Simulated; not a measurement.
**How Cu3N absorbs and reflects light**

Aim: the dielectric function of Cu3N, and the optical constants that follow from it. The cell comes from an older database entry, whose edges can differ from later determinations, mostly by under a per cent.

Program: an electronic-structure code. Level of theory: DFT, PBE, plane-wave PAW, default files, scalar-relativistic, independent-particle optical response without local fields. Results are calculated unless marked as measured.

The database entry behind the starting cell differs from later determinations by our own check (0.1 to 0.3 % short, probably kX units), so it need not match the best structure at ambient conditions.

### 1. Starting point

Symmetry: Pm-3m, No. 221, cubic system. The conventional cell has a = 3.807 Å, b = 3.807 Å, c = 3.807 Å, α = 90.00°, β = 90.00°, γ = 90.00°. Nearest to Cu lie 2 N at 1.90 Å. Nearest to N lie 6 Cu at 1.90 Å. Farther neighbours and most contacts between anions are not listed.

As a file:

```cif
data_structure
_symmetry_space_group_name_H-M 'P 1'
_symmetry_Int_Tables_number 1
_cell_length_a 3.8070
_cell_length_b 3.8070
_cell_length_c 3.8070
_cell_angle_alpha 90.000
_cell_angle_beta 90.000
_cell_angle_gamma 90.000
_cell_volume 55.18
loop_
_atom_site_label
_atom_site_type_symbol
_atom_site_fract_x
_atom_site_fract_y
_atom_site_fract_z
_atom_site_occupancy
Cu1 Cu 0.00000 0.00000 0.50000 1
Cu2 Cu 0.00000 0.50000 0.00000 1
Cu3 Cu 0.50000 0.00000 0.00000 1
N4 N 0.00000 0.00000 0.00000 1
```

### 2. Ground state and bands

First the ground state: is it a metal or has it a gap?

This step: DFT, PBE, plane-wave PAW, default files, scalar-relativistic, ground state.

Contents of input.yaml:

```yaml
crystal:
  lattice:
    - [3.807, 0.0, 0.0]
    - [0.0, 3.807, 0.0]
    - [0.0, 0.0, 3.807]
  atoms:
    - { symbol: Cu, position: [0.0, 0.0, 0.5] }
    - { symbol: Cu, position: [0.0, 0.5, 0.0] }
    - { symbol: Cu, position: [0.5, 0.0, 0.0] }
    - { symbol: "N", position: [0.0, 0.0, 0.0] }
kpoints:
  mp_grid: { grid: [6, 6, 6] }
  band_path:
    path:
      - [[0.0, 0.0, 0.0], [0.0, 0.5, 0.0], [0.5, 0.5, 0.0], [0.0, 0.0, 0.0], [0.5, 0.5, 0.5], [0.0, 0.5, 0.0]]
      - [[0.5, 0.5, 0.0], [0.5, 0.5, 0.5]]
    npoints: 10
scf:
  occupations: { method: fermi_dirac, width: 0.05 }
  n_extra_bands: 8
hamiltonian:
  xc: pbe
  pseudopotentials: { kind: paw }
output:
  forces: true
  stress: true
  populations: true
  write_bands: true
  write_density: true
  write_potential: true
  elf: true
  volumetric_format: npy
```

The run is started by

```sh
$ dft run input.yaml --threads 4 --pin off --max-ram 8192MiB --backend cpu --events-out ev --progress --plain --runs-dir out
```

Numbers of over 12 decimals in the logs are rounded to 6 here.

What it wrote:

```text
scf.n_extra_bands = 8 over 31 filled bands (N_el = 62.0): the run solves 39 bands
Engine: dft, x86_64-unknown-linux-gnu
Pseudopotentials: kind: paw
Pseudopotential: Cu, paw, valence charge 19, recommended cutoff 420 eV (normal), Cu.paw
Pseudopotential: N, paw, valence charge 5, recommended cutoff 420 eV (normal), N.paw
Functional definition: PBE
  parameter kappa = 0.804
  parameter beta = 0.066725
  exchange = pbe_x(kappa = kappa, mu = beta*pi^2/3)
  correlation = pbe_c(beta = beta)
Crystal: 4 atoms, lattice volume = 55.176 Å³
Basis set: ecut = 420 eV, 1045 PW (Γ), exchange–correlation on 54×54×54 points (8 copies of the dense FFT grid, shifted against one another)
Bands: 39, of which v1, the nominal top of the filled ones, is band 31 counted from 1 (30 counted from 0)
Symmetry: 48 space group operations
Space group: Pm-3m (ITA 221), of the structure as read, at distance tolerance 3.8e-5 Å
k-points: 20 of 216
Non-local potential: Cu, projectors of the file, l = 0: 3, l = 1: 2, l = 2: 3, l = 3: 1
Non-local potential: N, projectors of the file, l = 0: 2, l = 1: 2, l = 2: 1
PAW form: soft (Blöchl's): semilocal exchange-correlation on the pseudo side does not see the compensation charge
PAW one-centre angular grid: Cu, 590 points (default); XC on 64 Gauss nodes
PAW one-centre angular grid: N, 110 points (default); XC on 64 Gauss nodes
Initial density: superposition of atomic densities (neutral atoms: chi_scale 0, normalization atom), corrected by the library's trained network
Initial wavefunctions: pseudopotential atomic-orbital guess
Functional: x = pbe(κ = 0.804, μ = 0.219515), c = pbe(β = 0.066725)
SCF iter   1: F=—  HF=-20258.320756 eV  |F-HF|=—  |Δ(HF+E_count)|=         —  Δρ=3.85e-3  dr2=4.39e-3  ethr=1.77e-3  ⟨swp⟩=5.9  Hψ=2783  notcnv=0  defer=9
preconditioner: auto → Resta (q_TF=auto, 2.782 Å⁻¹)  ε∞=9.7  [insulator: Δε(μ)=0.183 eV  Ē_g=10.431 eV  σ=0.050 eV  W_gap=0.72  n_scr=18 (ndim 8)  ℏωp=30.8 eV  f_vac=0.120  D(μ)=0.17/eV (n_scr^D=0)  ε∞_Penn≈9.7]
SCF iter   2: F=—  HF=-20258.320930 eV  |F-HF|=—  |Δ(HF+E_count)|=   1.74e-4  Δρ=2.14e-3  dr2=9.69e-4  ethr=7.08e-6  ⟨swp⟩=2.0  Hψ=1399  notcnv=0  defer=26
SCF iter   3: F=—  HF=-20258.320652 eV  |F-HF|=—  |Δ(HF+E_count)|=   2.79e-4  Δρ=1.15e-3  dr2=4.18e-4  ethr=1.56e-6  ⟨swp⟩=2.0  Hψ=1280  notcnv=0  defer=26
SCF iter   4: F=—  HF=-20258.320665 eV  |F-HF|=—  |Δ(HF+E_count)|=   1.32e-5  Δρ=3.96e-4  dr2=4.30e-5  ethr=6.74e-7  ⟨swp⟩=2.2  Hψ=949  notcnv=0  defer=26
SCF iter   5: F=—  HF=-20258.320642 eV  |F-HF|=—  |Δ(HF+E_count)|=   2.31e-5  Δρ=1.72e-4  dr2=9.19e-6  ethr=6.93e-8  ⟨swp⟩=2.0  Hψ=1058  notcnv=0  defer=26
SCF iter   6: F=—  HF=-20258.320649 eV  |F-HF|=—  |Δ(HF+E_count)|=   6.65e-6  Δρ=3.40e-5  dr2=6.94e-7  ethr=1.48e-8  ⟨swp⟩=2.0  Hψ=1036  notcnv=0  defer=26
SCF iter   7: F=—  HF=-20258.320649 eV  |F-HF|=—  |Δ(HF+E_count)|=   9.08e-7  Δρ=1.82e-5  dr2=1.99e-7  ethr=1.12e-9  ⟨swp⟩=2.0  Hψ=1033  notcnv=0  defer=26
SCF iter   8: F=-20258.320650 eV  HF=-20258.320650 eV  |F-HF|=1.16e-8  |Δ(HF+E_count)|=   2.39e-7  Δρ=3.36e-6  dr2=1.30e-8  ethr=1.61e-10  ⟨swp⟩=11.7  Hψ=5189  notcnv=0
SCF 1 converged in 8 iterations: F = -20258.320650 eV  dr2 = 1.30e-8
  greatest PAW one-centre occupation: 1.000 electrons in one spin orbital (limit 2), on the Cu atom at site 0 (counted from 0), in its partial waves of l = 0
NSCF: frozen V_eff on 62 k-points
SCF converged after 8 iterations
Free energy (F): -20258.320650 eV
Harris-Foulkes:  -20258.320650 eV  (|F-HF|=1.16e-8)
Internal energy: -20258.318746 eV  (E = F + TS)
E sigma→0 (E₀):  -20258.319698 eV
Entropy (-TS):   -0.001904 eV (-0.476 meV/atom)
Fermi energy:    11.364173 eV
--- Per-component energies (eV) ---
  E_band       = -1384.883988
  E_kinetic    = 1028.163098
  E_local      = -15424.666110  (includes V_loc(G=0)·N_el)
  E_nonlocal   = 1225.881663
  E_hartree    = 6796.108571
  E_xc         = -325.366057
  E_vxc        = -418.567801  (∫ρ·V_xc dr)
  E_paw        = -5123.379235  (= ΣΔE_a)
  E_vpaw       = -1387.905646  (= ΣTr[D̂ρ^β])
  E_aug_tail   = 0.000981  (compensation charges beyond the density's cutoff)
  E_ewald      = -8435.061658
  E_smearing   = -0.001904  (= −TS)
  E_closure    = -0.000000  (closes the sum)
  Σ components = -20258.320650   (vs F -20258.320650, Δ=0.00e0)
--- Forces (eV/Å), atoms counted from 1 ---
  atom   1  Cu     0.00000000     0.00000000     0.00000000
  atom   2  Cu     0.00000000     0.00000000     0.00000000
  atom   3  Cu    -0.00000000    -0.00000000     0.00000000
  atom   4  N     -0.00000000     0.00000000    -0.00000000
  max |Σ_I F_I| component: 8.43e-29 eV/Å
--- Stress (GPa, compression-positive) ---
        2.038270      -0.000000       0.000000
        0.000000       2.038270       0.000000
        0.000000       0.000000       2.038270
  P = ⅓ Tr σ = 2.0383 GPa (20.383 kbar)
--- Band table (eV; the first three rows and the last of 20) ---
  k-point 0: bands = [... 27 lower, 9.4576, 9.4576, 9.4576, 9.5074, 12.2919, 16.5522, 16.5522, 17.8492, ... 4 higher]
  k-point 1: bands = [... 27 lower, 9.4383, 9.4577, 9.5348, 9.5348, 12.5785, 15.5194, 16.7210, 17.9799, ... 4 higher]
  k-point 2: bands = [... 27 lower, 9.2526, 9.4580, 9.7372, 9.7372, 12.8763, 14.7194, 17.2634, 18.2809, ... 4 higher]
  k-point 19: bands = [... 27 lower, 9.4197, 11.2786, 11.2786, 11.2786, 12.0425, 12.0425, 12.0425, 17.4189, ... 4 higher]
--- Löwdin populations: 4 sites ---
  site symbol       q [e]
     0     Cu     18.4948
     1     Cu     18.4948
     2     Cu     18.4948
     3      N      6.1938
  spilling = 0.005190 (of n_electrons = 62.000000)
```

Run time: 1.2 s. Hardware: 4 threads of Intel Xeon Platinum 8488C (Sapphire Rapids), shared host; peak memory 0.5 GiB.

Read-outs, printed or worked out from the files:

* free energy: -20258.3206 eV
* Fermi energy: 11.36 eV
* gap by band count: 0.1666 eV
* electrons: 62
* symmetry operations: 48
* pressure: 2.038 GPa
* volume: 55.18 Å³
* gap on the path: 0.1666 eV
* least direct gap on the path: 0.6979 eV

There is a gap, 0.17 eV on the path, so no carriers' term is needed. The cell is left with a pressure of 2.0 GPa, as it stands unrelaxed at this level.

The electronic bands at the labelled points (eV, zero at the Fermi level; v1 is the highest filled band, c1 the lowest empty one):

```csv
point,v4,v3,v2,v1,c1,c2,c3,c4
Γ,-1.91,-1.91,-1.91,-1.86,0.93,5.19,5.19,6.49
halfway,-2.01,-1.91,-1.74,-1.74,1.42,3.64,5.58,6.76
X,-2.26,-1.91,-1.50,-1.50,1.48,3.24,6.67,7.11
halfway,-2.23,-2.14,-1.26,-1.09,2.14,2.55,4.77,5.74
M,-2.22,-1.15,-1.15,-0.78,0.08,3.45,4.74,4.74
halfway,-2.13,-2.11,-1.38,-1.31,2.08,3.24,4.32,6.99
Γ,-1.91,-1.91,-1.91,-1.86,0.93,5.19,5.19,6.49
halfway,-2.34,-1.91,-0.98,-0.98,2.45,3.74,3.74,4.80
R,-1.94,-0.09,-0.09,-0.09,0.68,0.68,0.68,6.05
halfway,-2.04,-2.01,-1.32,-0.49,2.36,2.75,3.26,5.77
X,-2.26,-1.91,-1.50,-1.50,1.48,3.24,6.67,7.11
jump to M,-2.22,-1.15,-1.15,-0.78,0.08,3.45,4.74,4.74
halfway,-2.12,-1.00,-1.00,-0.37,0.33,2.96,2.96,5.36
R,-1.94,-0.09,-0.09,-0.09,0.68,0.68,0.68,6.05
```

Electrostatic potential energy in the ac plane at fractional y = 0.000, with atoms of Cu and N within 0.2 Å of it. With pseudopotentials it is smooth inside the atoms' cores, unlike the true potential.

Values in eV, 14 rows by 14 columns, each cell a mean:
```
-43 -36  -9   5  -8 -33 -42 -43 -41 -25  -2   3 -19 -39
-26 -15   3   8   1 -18 -32 -36 -30 -12   4   8  -2 -19
  1   4   9  10   9   1  -7 -10  -5   4   9  10   8   3
 -5  -1   6  10  11  10   9   8   9  11  11   9   4  -2
-30 -23  -6   7  11  12  13  12  13  12  11   4 -12 -25
-44 -40 -22   1  10  13  14  14  14  13   9  -5 -30 -41
-44 -43 -28  -3  10  13  14  14  14  12   8 -10 -36 -43
-44 -41 -24  -1  10  13  14  14  14  13   9  -7 -32 -42
-37 -30 -11   5  11  13  13  13  13  12  10   1 -18 -33
-12  -6   4  10  11  11  10  10  10  11  11   9   1  -8
  3   6   9  11  10   5  -1  -3   1   7  10  10   8   5
-15  -7   6   9   4 -11 -24 -28 -22  -6   6   9   3  -9
-42 -33  -7   6  -6 -30 -41 -43 -40 -23  -1   4 -15 -36
-44 -42 -15   3 -12 -37 -44 -44 -44 -30  -5   1 -26 -43
```
Atoms in or near the plane, at fractional coordinates: Cu at (0.00, 0.50), Cu at (0.50, 0.00), N at (0.00, 0.00).

Valence density in the ac plane at fractional y = 0.000, with atoms of Cu and N within 0.2 Å of it. It is the smooth field of the valence electrons, not physical close to the nuclei.

Ten steps, logarithmic in the rise over the least value, from '0' (0 e/Å³) to '9' (58 e/Å³), each cell a mean:
```
43212589741133
32211356521123
21100122210011
21100000000011
43200000000124
87310000000257
98410000000269
87410000000258
65210000000135
22100000000012
11100111100011
22111244321122
43212578731123
44212689842234
```
Atoms in or near the plane, at fractional coordinates: Cu at (0.00, 0.50), Cu at (0.50, 0.00), N at (0.00, 0.00).

[end of part 1 of 2]

[Logs are printed without paths, hosts, clocks, repeated set-up lines and the standing remarks that a program may print on its own settings, such as how far it seeks lower states.]

[Hosts, paths, dates, database ids (printed as entryN), source tags and the programs' standing remarks are cut or masked in the printed files.]
